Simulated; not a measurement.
# Mg_i (void) in CaO (Fm-3m), charge +2

One charge state (+2) of a interstitial in CaO (Fm-3m), run in a cell of 54 host atoms with 1 Mg put in.

Main program and level: unnamed code; plane-wave PAW DFT, r2SCAN; relaxation and single points of a defect supercell at fixed charge in a uniform background.

**1. The starting structure**

The cell holds 55 atoms: 27 Ca, 27 O and 1 Mg. Cell: a = 10.173 Å, b = 10.173 Å, c = 10.173 Å, α = 60.0°, β = 60.0°, γ = 60.0°. It derives from CaO (space group Fm-3m). Nearest the centre at fractional (0.083, 0.750, 0.750): Mg55 at 0.00 Å, O54 at 2.08 Å, Ca17 at 2.08 Å, Ca5 at 2.08 Å, O16 at 2.08 Å, O12 at 2.08 Å, Ca13 at 2.08 Å, Ca35 at 2.08 Å. The cell carries charge +2.

Known beforehand: the electronic dielectric constant, 3.85, and the static one, 16.67, computed on the host (DFPT, PBEsol, on the r2SCAN cell), and a cell off the functional's own equilibrium shifts the ionic part.

The cell's shortest repeat is 10.2 Å.

**2. Relaxing the atoms, r2SCAN**

Random displacements of about 0.05 Å break the site symmetry at the start, so that the relaxation can reach a distorted minimum if there is one. Forces are taken at one point at (¼, ¼, ¼). The cell holds 2 electrons fewer than the neutral one, with a uniform background that keeps it neutral on the whole.

The input, qp2.relax/input.yaml:

```yaml
crystal:
  lattice:
    - [0.0, 7.19307716, 7.19307716]
    - [7.19307716, 0.0, 7.19307716]
    - [7.19307716, 7.19307716, 0.0]
  atoms:
    - { symbol: Ca, position: [0.0, 0.0, 0.0] }
    - { symbol: O, position: [0.16666667, 0.16666667, 0.16666667] }
    - { symbol: Ca, position: [0.0, 0.0, 0.33333333] }
    - { symbol: O, position: [0.16666667, 0.16666667, 0.5] }
    - { symbol: Ca, position: [0.0, 0.0, 0.66666667] }
    - { symbol: O, position: [0.16666667, 0.16666667, 0.83333333] }
    - { symbol: Ca, position: [0.0, 0.33333333, 0.0] }
    - { symbol: O, position: [0.16666667, 0.5, 0.16666667] }
    - { symbol: Ca, position: [0.0, 0.33333333, 0.33333333] }
    - { symbol: O, position: [0.16666667, 0.5, 0.5] }
    - { symbol: Ca, position: [0.0, 0.33333333, 0.66666667] }
    - { symbol: O, position: [0.16666667, 0.5, 0.83333333] }
    - { symbol: Ca, position: [0.0, 0.66666667, 0.0] }
    - { symbol: O, position: [0.16666667, 0.83333333, 0.16666667] }
    - { symbol: Ca, position: [0.0, 0.66666667, 0.33333333] }
    - { symbol: O, position: [0.16666667, 0.83333333, 0.5] }
    - { symbol: Ca, position: [0.0, 0.66666667, 0.66666667] }
    - { symbol: O, position: [0.16666667, 0.83333333, 0.83333333] }
    - { symbol: Ca, position: [0.33333333, 0.0, 0.0] }
    - { symbol: O, position: [0.5, 0.16666667, 0.16666667] }
    - { symbol: Ca, position: [0.33333333, 0.0, 0.33333333] }
    - { symbol: O, position: [0.5, 0.16666667, 0.5] }
    - { symbol: Ca, position: [0.33333333, 0.0, 0.66666667] }
    - { symbol: O, position: [0.5, 0.16666667, 0.83333333] }
    - { symbol: Ca, position: [0.33333333, 0.33333333, 0.0] }
    - { symbol: O, position: [0.5, 0.5, 0.16666667] }
    - { symbol: Ca, position: [0.33333333, 0.33333333, 0.33333333] }
    - { symbol: O, position: [0.5, 0.5, 0.5] }
    - { symbol: Ca, position: [0.33333333, 0.33333333, 0.66666667] }
    - { symbol: O, position: [0.5, 0.5, 0.83333333] }
    - { symbol: Ca, position: [0.33333333, 0.66666667, 0.0] }
    - { symbol: O, position: [0.5, 0.83333333, 0.16666667] }
    - { symbol: Ca, position: [0.33333333, 0.66666667, 0.33333333] }
    - { symbol: O, position: [0.5, 0.83333333, 0.5] }
    - { symbol: Ca, position: [0.33333333, 0.66666667, 0.66666667] }
    - { symbol: O, position: [0.5, 0.83333333, 0.83333333] }
    - { symbol: Ca, position: [0.66666667, 0.0, 0.0] }
    - { symbol: O, position: [0.83333333, 0.16666667, 0.16666667] }
    - { symbol: Ca, position: [0.66666667, 0.0, 0.33333333] }
    - { symbol: O, position: [0.83333333, 0.16666667, 0.5] }
    - { symbol: Ca, position: [0.66666667, 0.0, 0.66666667] }
    - { symbol: O, position: [0.83333333, 0.16666667, 0.83333333] }
    - { symbol: Ca, position: [0.66666667, 0.33333333, 0.0] }
    - { symbol: O, position: [0.83333333, 0.5, 0.16666667] }
    - { symbol: Ca, position: [0.66666667, 0.33333333, 0.33333333] }
    - { symbol: O, position: [0.83333333, 0.5, 0.5] }
    - { symbol: Ca, position: [0.66666667, 0.33333333, 0.66666667] }
    - { symbol: O, position: [0.83333333, 0.5, 0.83333333] }
    - { symbol: Ca, position: [0.66666667, 0.66666667, 0.0] }
    - { symbol: O, position: [0.83333333, 0.83333333, 0.16666667] }
    - { symbol: Ca, position: [0.66666667, 0.66666667, 0.33333333] }
    - { symbol: O, position: [0.83333333, 0.83333333, 0.5] }
    - { symbol: Ca, position: [0.66666667, 0.66666667, 0.66666667] }
    - { symbol: O, position: [0.83333333, 0.83333333, 0.83333333] }
    - { symbol: Mg, position: [0.083333, 0.75, 0.75] }
  host:
    repeats: [3, 3, 3]
    atoms:
      - { symbol: Ca, position: [0.0, 0.0, 0.0] }
      - { symbol: O, position: [0.5, 0.5, 0.5] }
total_charge: 2
basis:
  ecutwfc: 500
  xc_grid: 2
hamiltonian:
  xc: r2scan
  pseudopotentials: { kind: paw, paw: { folder: soft_1 } }
kpoints:
  mp_grid: { grid: [1, 1, 1], shift: [0.25, 0.25, 0.25] }
scf:
  occupations: { method: fixed }
  max_iter: 80
output:
  forces: true
  charged_corrections:
    epsilon: 3.85
    static_epsilon: 16.67
    defect_position: [0.083333, 0.75, 0.75]
relax:
  f_tol: 0.02
  max_steps: 80
  random_displacement: { amplitude: 0.05, seed: 9987 }
checkpoint:
  write: "../qp2.relax.run"
  compress: false
  write_wavefunctions: true
  write_every: 100000
```

Run with:

```bash
> dft run input.yaml --threads 4 --pin off --max-ram 15073MiB --backend cpu --events-out ev --progress --plain --runs-dir out
```

Numbers of over 12 decimals in the logs are rounded to 6 here.

The log of the run:

```text
[... repeated set-up lines and file paths are left out, and long positions are rounded to six places ...]
Engine: dft, aarch64-unknown-linux-gnu
Pseudopotentials: kind: paw
Pseudopotential: Ca, paw, valence charge 10, recommended cutoff 500 eV (meta_gga), soft_1/Ca.paw
Pseudopotential: O, paw, valence charge 6, recommended cutoff 500 eV (meta_gga), soft_1/O.paw
Pseudopotential: Mg, paw, valence charge 10, recommended cutoff 500 eV (meta_gga), soft_1/Mg.paw
Functional definition: r2SCAN
  parameter k0 = 0.174
  parameter k1 = 0.065
  parameter a1 = 4.9479
  exchange = r2scan_x(k0 = k0, k1 = k1, a1 = a1)
  correlation = r2scan_c
Crystal: 55 atoms, lattice volume = 744.345 Å³
Basis set: ecut = 500 eV, 18883 PW (Γ), exchange–correlation on 150×150×150 points (8 copies of the dense FFT grid, shifted against one another)
Bands: 275, of which v1, the nominal top of the filled ones, is band 220 counted from 1 (219 counted from 0)
Symmetry: 1 space group operations
k-points: 1
Non-local potential: Ca, projectors of the file, l = 0: 3, l = 1: 2, l = 2: 2
Non-local potential: O, projectors of the file, l = 0: 2, l = 1: 2, l = 2: 1
Non-local potential: Mg, projectors of the file, l = 0: 3, l = 1: 2, l = 2: 1
PAW form: soft (Blöchl's): semilocal exchange-correlation on the pseudo side does not see the compensation charge
PAW frozen core: Ca, regenerated for the run's functional (the file was generated under x = pbe(κ = 0.804, μ = 0.219515), c = pbe(β = 0.066725))
PAW frozen core: O, regenerated for the run's functional (the file was generated under x = pbe(κ = 0.804, μ = 0.219515), c = pbe(β = 0.066725))
PAW frozen core: Mg, regenerated for the run's functional (the file was generated under x = pbe(κ = 0.804, μ = 0.219515), c = pbe(β = 0.066725))
PAW one-centre angular grid: Ca, 302 points (default); XC on 160 Gauss nodes
PAW one-centre angular grid: O, 302 points (default); XC on 160 Gauss nodes
PAW one-centre angular grid: Mg, 302 points (default); XC on 224 Gauss nodes
Initial density: superposition of atomic densities (chi_scale 0.1, normalization cell, long waves kept (reshape's long-wave potential 0.15 eV rms))
Initial wavefunctions: pseudopotential atomic-orbital guess
Functional: x = r2scan, c = r2scan; τ floored in thin density (d = 2e-4 eV/Å³)
SCF iter   1: F=—  HF=-66582.922142 eV  |F-HF|=—  |Δ(HF+E_count)|=         —  Δρ=8.81e-2  dr2=5.31e1  dr2_τ=1.35e0  ethr=3.10e-3  ⟨swp⟩=8.0  Hψ=1110  notcnv=0  defer=53
preconditioner: auto → Resta (q_TF=auto, 2.499 Å⁻¹)  ε∞=3.1  [insulator: Δε(μ)=2.604 eV  Ē_g=18.221 eV  n_scr=180 (ndim 8)  ℏωp=26.5 eV  f_vac=0.000  ε∞_Penn≈3.1]
SCF iter   2: F=—  HF=-66577.035664 eV  |F-HF|=—  |Δ(HF+E_count)|=    5.89e0  Δρ=3.79e-2  dr2=1.19e1  dr2_τ=1.63e0  ethr=3.10e-3  ⟨swp⟩=3.0  Hψ=522  notcnv=0  defer=52
SCF iter   3: F=—  HF=-66576.576541 eV  |F-HF|=—  |Δ(HF+E_count)|=   4.59e-1  Δρ=1.85e-2  dr2=2.56e0  dr2_τ=2.00e-1  ethr=2.70e-3  ⟨swp⟩=2.0  Hψ=340  notcnv=0  defer=50
SCF iter   4: F=—  HF=-66577.477532 eV  |F-HF|=—  |Δ(HF+E_count)|=   9.01e-1  Δρ=5.95e-3  dr2=2.76e-1  dr2_τ=1.39e-2  ethr=5.83e-4  ⟨swp⟩=4.0  Hψ=447  notcnv=0  defer=53
SCF iter   5: F=—  HF=-66577.537272 eV  |F-HF|=—  |Δ(HF+E_count)|=   5.97e-2  Δρ=2.58e-3  dr2=3.95e-2  dr2_τ=4.71e-3  ethr=6.28e-5  ⟨swp⟩=3.0  Hψ=448  notcnv=0  defer=52
SCF iter   6: F=—  HF=-66577.531304 eV  |F-HF|=—  |Δ(HF+E_count)|=   5.97e-3  Δρ=4.64e-4  dr2=1.02e-3  dr2_τ=1.77e-4  ethr=8.99e-6  ⟨swp⟩=3.0  Hψ=406  notcnv=0  defer=53
SCF iter   7: F=—  HF=-66577.533924 eV  |F-HF|=—  |Δ(HF+E_count)|=   2.62e-3  Δρ=1.34e-4  dr2=9.04e-5  dr2_τ=1.37e-5  ethr=2.32e-7  ⟨swp⟩=2.0  Hψ=443  notcnv=0  defer=53
SCF iter   8: F=—  HF=-66577.533969 eV  |F-HF|=—  |Δ(HF+E_count)|=   4.49e-5  Δρ=7.74e-5  dr2=3.40e-5  dr2_τ=4.38e-6  ethr=2.27e-9  ⟨swp⟩=5.0  Hψ=948  notcnv=0
SCF iter   9: F=-66577.533964 eV  HF=-66577.533964 eV  |F-HF|=2.77e-7  |Δ(HF+E_count)|=   5.04e-6  Δρ=9.10e-6  dr2=3.01e-7  dr2_τ=7.15e-8  ethr=2.27e-9  ⟨swp⟩=3.0  Hψ=849  notcnv=0
SCF 1 converged in 9 iterations: F = -66577.533964 eV  dr2 = 3.01e-7
  greatest PAW one-centre occupation: 1.000 electrons in one spin orbital (limit 2), on the Mg atom at site 54 (counted from 0), in its partial waves of l = 0
relax step   1: F+E_penalty+E_count = -66577.53396395 eV  Δ(F+E_penalty+E_count) = +0.000e0 eV  max|allowed force component| = 5.063e0 eV/Å  Δτ_max = 0.0000 Å  (9 SCF iters, dr2 threshold 1.00e-5 eV, accepted)
[... the SCF cycles and remarks between the steps are left out from here to the last step ...]
relax step   2: F+E_penalty+E_count = -66582.53504127 eV  Δ(F+E_penalty+E_count) = -5.001e0 eV  max|allowed force component| = 2.078e0 eV/Å  Δτ_max = 0.1950 Å  (6 SCF iters, dr2 threshold 1.00e-4 eV, accepted)
relax step   3: F+E_penalty+E_count = -66583.87705564 eV  Δ(F+E_penalty+E_count) = -1.342e0 eV  max|allowed force component| = 4.281e-1 eV/Å  Δτ_max = 0.1773 Å  (6 SCF iters, dr2 threshold 1.00e-4 eV, accepted)
relax step   4: F+E_penalty+E_count = -66584.05820485 eV  Δ(F+E_penalty+E_count) = -1.811e-1 eV  max|allowed force component| = 3.109e-2 eV/Å  Δτ_max = 0.0530 Å  (6 SCF iters, dr2 threshold 1.15e-5 eV, accepted)
SCF iter   1: F=—  HF=-66584.057047 eV  |F-HF|=—  |Δ(HF+E_count)|=         —  Δρ=1.76e-4  dr2=2.97e-4  dr2_τ=2.44e-3  ethr=6.69e-7  ⟨swp⟩=5.0  Hψ=569  notcnv=0  defer=53
SCF iter   2: F=—  HF=-66584.057396 eV  |F-HF|=—  |Δ(HF+E_count)|=   3.49e-4  Δρ=8.05e-5  dr2=6.66e-5  dr2_τ=5.68e-6  ethr=6.76e-8  ⟨swp⟩=2.0  Hψ=510  notcnv=0  defer=53
SCF iter   3: F=—  HF=-66584.058833 eV  |F-HF|=—  |Δ(HF+E_count)|=   1.44e-3  Δρ=4.59e-5  dr2=1.29e-5  dr2_τ=2.32e-6  ethr=1.51e-8  ⟨swp⟩=2.0  Hψ=415  notcnv=0  defer=49
SCF iter   4: F=—  HF=-66584.058831 eV  |F-HF|=—  |Δ(HF+E_count)|=   1.57e-6  Δρ=1.09e-5  dr2=4.66e-7  dr2_τ=9.28e-8  ethr=2.93e-9  ⟨swp⟩=2.0  Hψ=334  notcnv=0  defer=49
SCF iter   5: F=-66584.058831 eV  HF=-66584.058831 eV  |F-HF|=3.37e-8  |Δ(HF+E_count)|=   1.93e-7  Δρ=2.81e-6  dr2=6.49e-8  dr2_τ=1.24e-8  ethr=2.27e-11  ⟨swp⟩=4.0  Hψ=907  notcnv=0
SCF 5 converged in 5 iterations: F = -66584.058831 eV  dr2 = 6.49e-8
relax step   5: F+E_penalty+E_count = -66584.05883137 eV  Δ(F+E_penalty+E_count) = -6.265e-4 eV  max|allowed force component| = 1.128e-2 eV/Å  Δτ_max = 0.0026 Å  (5 SCF iters, accepted)
NSCF: frozen V_eff on 1 k-points
the band table was solved once a step of the walk had ended and its energy, with any forces and stress, was formed, with the checks that follow a solve (1260 applications of the Hamiltonian). They found nothing against the state; [...]
iter 1 solved again at ethr=1.49e-11 eV; its pass at ethr=3.10e-3 eV (dr2=6.54e-8 eV) is discarded
SCF iter   1: F=—  HF=-66584.058831 eV  |F-HF|=—  |Δ(HF+E_count)|=         —  Δρ=2.81e-6  dr2=6.49e-8  dr2_τ=1.24e-8  ethr=1.49e-11  ⟨swp⟩=1.0  Hψ=766  notcnv=0
SCF iter   2: F=-66584.058831 eV  HF=-66584.058831 eV  |F-HF|=7.86e-10  |Δ(HF+E_count)|=   5.69e-9  Δρ=1.23e-6  dr2=1.20e-8  dr2_τ=1.53e-9  ethr=1.47e-11  ⟨swp⟩=3.0  Hψ=687  notcnv=0
SCF 6 converged in 2 iterations: F = -66584.058831 eV  dr2 = 1.20e-8
NSCF: frozen V_eff on 1 k-points
the band table was solved once a step of the walk had ended and its energy, with any forces and stress, was formed, with the checks that follow a solve (889 applications of the Hamiltonian). They found nothing against the state; [...]
SCF converged after 2 iterations
Free energy (F): -66584.058831 eV
Harris-Foulkes:  -66584.058831 eV  (|F-HF|=7.86e-10)
Internal energy: -66584.058831 eV  (E = F + TS)
E sigma→0 (E₀):  -66584.058831 eV
Fermi energy:    7.530692 eV
--- Per-component energies (eV) ---
  E_band       = -3294.130234
  E_kinetic    = 11585.694582
  E_local      = -25699.503073  (includes V_loc(G=0)·N_el)
  E_nonlocal   = 4007.901742
  E_hartree    = 8600.560377
  E_xc         = -5419.404089
  E_vxc        = -7717.189574  (∫ρ·V_xc dr)
  E_paw        = -28268.499796  (= ΣΔE_a)
  E_vpaw       = -3146.095113  (= ΣTr[D̂ρ^β])
  E_aug_tail   = 0.007112  (compensation charges beyond the density's cutoff)
  E_vtau       = 473.936176  (kinetic-family band-sum trace: ∫τ·v_τ [+ j·A + Jᵃ·Aᵃ] dr)
  E_ewald      = -31383.969099
  E_core_change = -6.846588  (= ΣΔE_core)
  E_smearing   = -0.000000  (= −TS)
  E_closure    = 0.000000  (closes the sum)
  E_deformation_potential = 39.290961  (in the stress; not in F)
  Σ components = -66584.058831   (vs F -66584.058831, Δ=0.00e0)
--- Forces (eV/Å), atoms counted from 1 ---
  atom   1  Ca     0.00476588     0.00197988     0.00200123
  atom   2  O      0.00039352    -0.00201796    -0.00158868
  [... 2 atoms left out ...]
  atom   5  Ca    -0.00502404     0.00744090    -0.00035188
  [... 6 atoms left out ...]
  atom  12  O      0.00989349    -0.00971705     0.01021824
  atom  13  Ca    -0.00638092    -0.00466315     0.00749761
  [... 2 atoms left out ...]
  atom  16  O      0.00996317     0.00946765    -0.01053518
  atom  17  Ca    -0.00217702     0.00544220     0.00317317
  atom  18  O     -0.01145561    -0.01089220    -0.01106235
  [... 16 atoms left out ...]
  atom  35  Ca     0.00740139    -0.00387649    -0.00714352
  [... 12 atoms left out ...]
  atom  48  O      0.00204923     0.00013083    -0.00096148
  [... 5 atoms left out ...]
  atom  54  O     -0.00809453     0.00898761     0.00865768
  atom  55  Mg     0.00332865    -0.00786192     0.00022736
  max |Σ_I F_I| component: 2.61e-2 eV/Å
--- Charged-cell corrections in eV (Makov–Payne, q = +2.000 e, ε = 16.670) ---
  F (periodic)     = -66584.058831  (uncorrected; the corrections below are reported, never added to it)
  E_corr1          = +0.550589  (monopole, q²α_M/2εL)
  F Makov-Payne    = -66583.508242  (F + E_corr1; no measured alignment; for a localised charge, not one spread in a band: unchecked)
  no potential alignment in this run, which stands beside a crystal: run the host's input off dft write-host-input, and read the two finished runs by dft place-levels (neither reads a slab, a wire or a sheet, whose cell leaves a vacuum)
--- Band table (eV) ---
  k-point 0: bands = ["-68.3400", "-33.4882", "-33.4877", "-33.4868", [... 267 left out ...] "15.9342", "16.0533", "16.0534", "16.1323"]
--- Relaxed structure (5 steps of the walk, 5 accepted, 0 SCFs on fresh bases) ---
  F+E_penalty+E_count = -66584.05883137 eV   max|allowed force component| = 1.128e-2 eV/Å
  atoms:
    - { symbol: Ca, position: [-0.001403, 0.001046, 0.000893] }
    - { symbol: O, position: [0.165834, 0.167194, 0.167091] }
    [... 2 atoms left out ...]
    - { symbol: Ca, position: [-0.015057, 0.044072, 0.651890] }
    [... 6 atoms left out ...]
    - { symbol: O, position: [0.160658, 0.517396, 0.827437] }
    - { symbol: Ca, position: [-0.015038, 0.651962, 0.044153] }
    [... 2 atoms left out ...]
    - { symbol: O, position: [0.160649, 0.827435, 0.517468] }
    - { symbol: Ca, position: [-0.015174, 0.651971, 0.651770] }
    - { symbol: O, position: [0.160577, 0.827384, 0.827356] }
    [... 16 atoms left out ...]
    - { symbol: Ca, position: [0.377426, 0.651944, 0.651718] }
    [... 12 atoms left out ...]
    - { symbol: O, position: [0.831247, 0.498160, 0.833543] }
    [... 5 atoms left out ...]
    - { symbol: O, position: [0.850792, 0.827406, 0.827336] }
    - { symbol: Mg, position: [0.083242, 0.749725, 0.749890] }
```

It took 1.7 min on 4 threads of Arm Neoverse V1, shared host; peak memory 1.9 GiB; 6.5 min of CPU time.

Relaxation path:

```csv
step,energy less that of the first step (eV),largest force component (eV/Å)
1,0.0000,5.0634
2,-5.0011,2.0777
3,-6.3431,0.4281
4,-6.5242,0.0311
5,-6.5249,0.0113
```

The atoms that moved most (Å, from the sites as typed, ahead of the random displacement, the mean shift of all atoms taken out):

```csv
atom,dx,dy,dz,length
Ca35,-0.212,0.213,0.213,0.369
Ca17,-0.212,-0.213,-0.213,0.368
Ca13,0.213,0.212,-0.212,0.368
Ca5,0.212,-0.212,0.211,0.366
O54,-0.085,0.085,0.085,0.147
O16,0.084,0.085,-0.084,0.146
O18,-0.085,-0.084,-0.085,0.146
O12,0.084,-0.083,0.084,0.145
```

The largest force component ends at 0.0113 eV/Å, within the tolerance of 0.02 eV/Å. The energy fell by 6.52 eV, counted from the randomly displaced start.

Neighbours of Mg55 at the end:

```csv
atom,distance (Å)
O12,1.930
O16,1.930
O54,1.931
O18,1.931
Ca35,2.443
Ca13,2.444
Ca17,2.444
Ca5,2.445
```

(Part 1 of 2 ends here.)

[Logs are printed without paths, hosts, clocks, repeated set-up lines and the standing remarks that a program may print on its own settings, such as how far it seeks lower states.]

[Hosts, paths, dates, database ids (printed as entryN), source tags and the programs' standing remarks are cut or masked in the printed files.]

[A defect's name tells the site on which it was built; relaxed atoms can leave that site.]

[For some hosts the program warned that the k-mesh of the response run may be too coarse for force constants and the static dielectric constant; such warnings are not shown here.]
